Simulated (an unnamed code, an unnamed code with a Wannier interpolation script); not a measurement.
# G0W0 band structure of GaBO3 (R-3c), part 2 of 2

Wanted: quasiparticle gap and band widths of GaBO3 (R-3c) over the whole zone.

unnamed code; LDA, Wannier functions and G0W0, plane waves, PAW. Known limits of the many-body steps: not at the basis limit; no spin-orbit coupling.

So far. Step 3 (Wannier functions (B:2p Ga:4s Ga:4p O:2p) on 8×8×8): Near the gap the model misses directly solved bands by 0.3 meV r.m.s. and by 2 meV at most in the window tested. This tests the starting bands, not the corrections carried with them. Step 4 (G0W0 at every point of the mesh: 4×4×4 mesh, 320 empty …): The gap on the mesh goes from 4.27 eV to 6.61 eV, a correction of +2.34 eV.

## 5. Interpolating the corrections (continued)

The density of states has structure finer than the step of the table below, so its rows give means over 0.5 eV, whole bins alone (the curve runs from -9 to 9.6 eV). Peaks (eV: height): G0W0 -7.50: 4.16, -5.40: 6.32, -4.60: 4.90, -2.70: 6.86, -0.80: 8.69, -0.30: 7.44, 8.80: 3.59; LDA -7.50: 3.76, -5.10: 6.50, -4.40: 4.98, -2.50: 7.00, -0.80: 9.02, -0.20: 7.75, 6.20: 3.76.

Wannier model on a dense mesh, Gaussian width 0.15 eV. Limits: finite bands, cutoff and mesh; no spin-orbit coupling. The density of states by energy, zero at the valence-band top of each set; means over each step; values in states/eV/cell:

| energy (eV) | G0W0 | LDA |
| --- | --- | --- |
| -8.5 | 0.00342 | 0 |
| -8.0 | 1.63 | 0.262 |
| -7.5 | 3.92 | 3.19 |
| -7.0 | 2.90 | 3.24 |
| -6.5 | 3.17 | 2.75 |
| -6.0 | 5.10 | 3.89 |
| -5.5 | 5.81 | 5.77 |
| -5.0 | 3.36 | 5.14 |
| -4.5 | 3.66 | 3.95 |
| -4.0 | 1.95 | 2.56 |
| -3.5 | 3.45 | 2.82 |
| -3.0 | 4.92 | 4.50 |
| -2.5 | 5.78 | 6.29 |
| -2.0 | 4.98 | 5.08 |
| -1.5 | 4.80 | 5.31 |
| -1.0 | 6.95 | 6.78 |
| -0.5 | 6.71 | 7.05 |
| 0.0 | 2.89 | 3.42 |
| 0.5 | 0.00300 | 0.00498 |
| 1.0 | 0 | 0 |
| 1.5 | 0 | 0 |
| 2.0 | 0 | 0 |
| 2.5 | 0 | 0 |
| 3.0 | 0 | 0 |
| 3.5 | 0 | 0 |
| 4.0 | 0 | 0.00958 |
| 4.5 | 0 | 0.214 |
| 5.0 | 0 | 0.465 |
| 5.5 | 0 | 0.980 |
| 6.0 | 0 | 3.12 |
| 6.5 | 0.0361 | 3.18 |
| 7.0 | 0.241 | 2.17 |
| 7.5 | 0.430 | 1.98 |
| 8.0 | 0.830 | 1.59 |
| 8.5 | 2.68 | 0.935 |
| 9.0 | 3.20 | 0.647 |

Corrections by starting level (eV, on the run's own energy scale, so only their differences matter):

| start | correction |
| --- | --- |
| -7.76 | −1.21 |
| -6.94 | −1.36 |
| -6.06 | −1.20 |
| -5.43 | −1.23 |
| -4.98 | −1.21 |
| -4.35 | −1.14 |
| -3.30 | −1.14 |
| -2.57 | −1.07 |
| -2.18 | −1.01 |
| -1.58 | −1.11 |
| -1.17 | −0.98 |
| -0.73 | −1.00 |
| -0.40 | −0.99 |
| 0.00 | −0.94 |
| 5.17 | +1.53 |
| 6.43 | +1.68 |
| 7.98 | +1.62 |

## 6. LDA+SOC bands, for comparison

The many-body steps leave out spin-orbit coupling, so its effect is taken from a two-component run, with twice the bands.

This step: DFT, LDA with spin-orbit coupling, plane waves, PAW.

input.yaml

```yaml
crystal:
  lattice:
    - [2.28295, 1.318061797, 4.7254666667]
    - [-2.28295, 1.318061797, 4.7254666667]
    - [0.0, -2.6361235941, 4.7254666667]
  atoms:
    - { symbol: Ga, position: [0.0, 0.0, 0.0] }
    - { symbol: Ga, position: [0.5, 0.5, 0.5] }
    - { symbol: B, position: [0.25, 0.25, 0.25] }
    - { symbol: B, position: [0.75, 0.75, 0.75] }
    - { symbol: O, position: [0.55201, 0.25, 0.94799] }
    - { symbol: O, position: [0.94799, 0.55201, 0.25] }
    - { symbol: O, position: [0.25, 0.94799, 0.55201] }
    - { symbol: O, position: [0.44799, 0.75, 0.05201] }
    - { symbol: O, position: [0.05201, 0.44799, 0.75] }
    - { symbol: O, position: [0.75, 0.05201, 0.44799] }
kpoints:
  mp_grid: { grid: [4, 4, 4] }
  band_path:
    path:
      - [[0.0, 0.0, 0.0], [0.5, 0.5, 0.5], [0.78146636, 0.21853364, 0.5]]
      - [[0.5, -0.21853364, 0.21853364], [0.5, 0.0, 0.0], [0.0, 0.0, 0.0], [0.35926682, -0.35926682, 0.0]]
      - [[0.64073318, 0.0, 0.35926682], [0.5, 0.0, 0.5], [0.0, 0.0, 0.0]]
    npoints: 10
hamiltonian:
  xc: lda
scf:
  occupations: { method: fermi_dirac, width: 0.02 }
  n_extra_bands: 14
magnetization:
  noncollinear: true
  spin_orbit: true
output:
  eigenvalues: true
```

The run is started by

```
dft run input.yaml --threads 4 --pin off --max-ram 18432MiB --backend cpu --events-out ev --progress --plain --runs-dir out
```

Wall time 32 s (4 threads of Arm Neoverse V2, shared host); peak memory 0.89 GiB.

Numbers from this step:

- filled bands: 68
- gap: 4.264 eV
- valence top at: Γ
- conduction bottom at: Γ
- least direct gap: 4.264 eV

The gap stands −0.01 eV against LDA.

Electronic bands along the path, in eV, zero at the top of the highest nominally filled band:

| point | band 65 | band 66 | band 67 | band 68 | band 69 | band 70 | band 71 | band 72 |
| --- | --- | --- | --- | --- | --- | --- | --- | --- |
| Γ | -0.01 | -0.01 | 0.00 | 0.00 | 4.26 | 4.26 | 6.19 | 6.19 |
| halfway | -0.19 | -0.19 | -0.18 | -0.18 | 4.41 | 4.41 | 6.48 | 6.48 |
| T | -0.55 | -0.55 | -0.55 | -0.55 | 5.16 | 5.16 | 5.16 | 5.16 |
| halfway | -0.58 | -0.58 | -0.58 | -0.58 | 5.81 | 5.81 | 5.81 | 5.81 |
| H2 | -0.27 | -0.27 | -0.27 | -0.27 | 6.47 | 6.47 | 6.48 | 6.48 |
| jump to H0 | -0.27 | -0.27 | -0.27 | -0.27 | 6.47 | 6.47 | 6.48 | 6.48 |
| halfway | -0.13 | -0.13 | -0.13 | -0.13 | 6.15 | 6.15 | 6.15 | 6.15 |
| L | -0.17 | -0.17 | -0.17 | -0.17 | 5.91 | 5.91 | 5.91 | 5.91 |
| halfway | -0.44 | -0.44 | -0.09 | -0.09 | 5.27 | 5.27 | 6.47 | 6.47 |
| Γ | -0.01 | -0.01 | 0.00 | 0.00 | 4.26 | 4.26 | 6.19 | 6.19 |
| halfway | -0.32 | -0.32 | -0.16 | -0.16 | 5.56 | 5.56 | 6.28 | 6.28 |
| S0 | -0.24 | -0.24 | -0.09 | -0.09 | 6.35 | 6.35 | 6.64 | 6.64 |
| jump to S2 | -0.24 | -0.24 | -0.09 | -0.09 | 6.35 | 6.35 | 6.64 | 6.64 |
| halfway | -0.38 | -0.38 | -0.09 | -0.09 | 6.32 | 6.32 | 6.96 | 6.96 |
| F | -0.41 | -0.41 | -0.11 | -0.11 | 6.22 | 6.22 | 7.12 | 7.12 |
| halfway | -0.40 | -0.40 | -0.30 | -0.30 | 5.25 | 5.25 | 6.63 | 6.63 |
| Γ | -0.01 | -0.01 | 0.00 | 0.00 | 4.26 | 4.26 | 6.19 | 6.19 |

## 7. Results

* LDA gap: 4.27 eV
* G0W0 gap over the zone: 6.61 eV, direct
* least direct G0W0 gap, in the model: 6.61 eV
* with the spin-orbit change: 6.60 eV
* GW settings: 4×4×4 mesh, 320 empty bands, screening to 140 eV
* known limits: not at the basis limit; no spin-orbit coupling

The Wannier model follows the LDA bands to under 1 meV r.m.s. near the gap. The G0W0 gap over the zone is 6.61 eV, direct, from Γ to Γ; on the mesh alone it is 6.61 eV, nearly the same. The valence width in the model goes from 7.76 eV to 8.03 eV. LDA+SOC gives a gap of 4.26 eV on the same path, a spin-orbit change of −0.01 eV that would bring the G0W0 gap to 6.60 eV. Bands and cutoff are finite, so the gap is not at the basis limit. The miss can reach some tenths of an eV and take either sign; the mesh is an error of its own. Beside the filled d shell of Ga, one-shot G0W0 from a semilocal start often leaves the gap short. Above the frozen window of the model the interpolated levels need not meet the computed ones, even at points of the mesh.

[Paths, hosts, dates, memory and timing lines, banners, echoed tables and standing remarks are left out of the program output.]

[Logs are printed without paths, hosts, clocks, repeated set-up lines and the standing remarks that a program may print on its own settings, such as how far it seeks lower states.]

[Runs of the session that timed out or met a known fault of the program may be left out.]

[Hosts, paths, dates, database ids (printed as entryN), source tags and the programs' standing remarks are cut or masked in the printed files.]
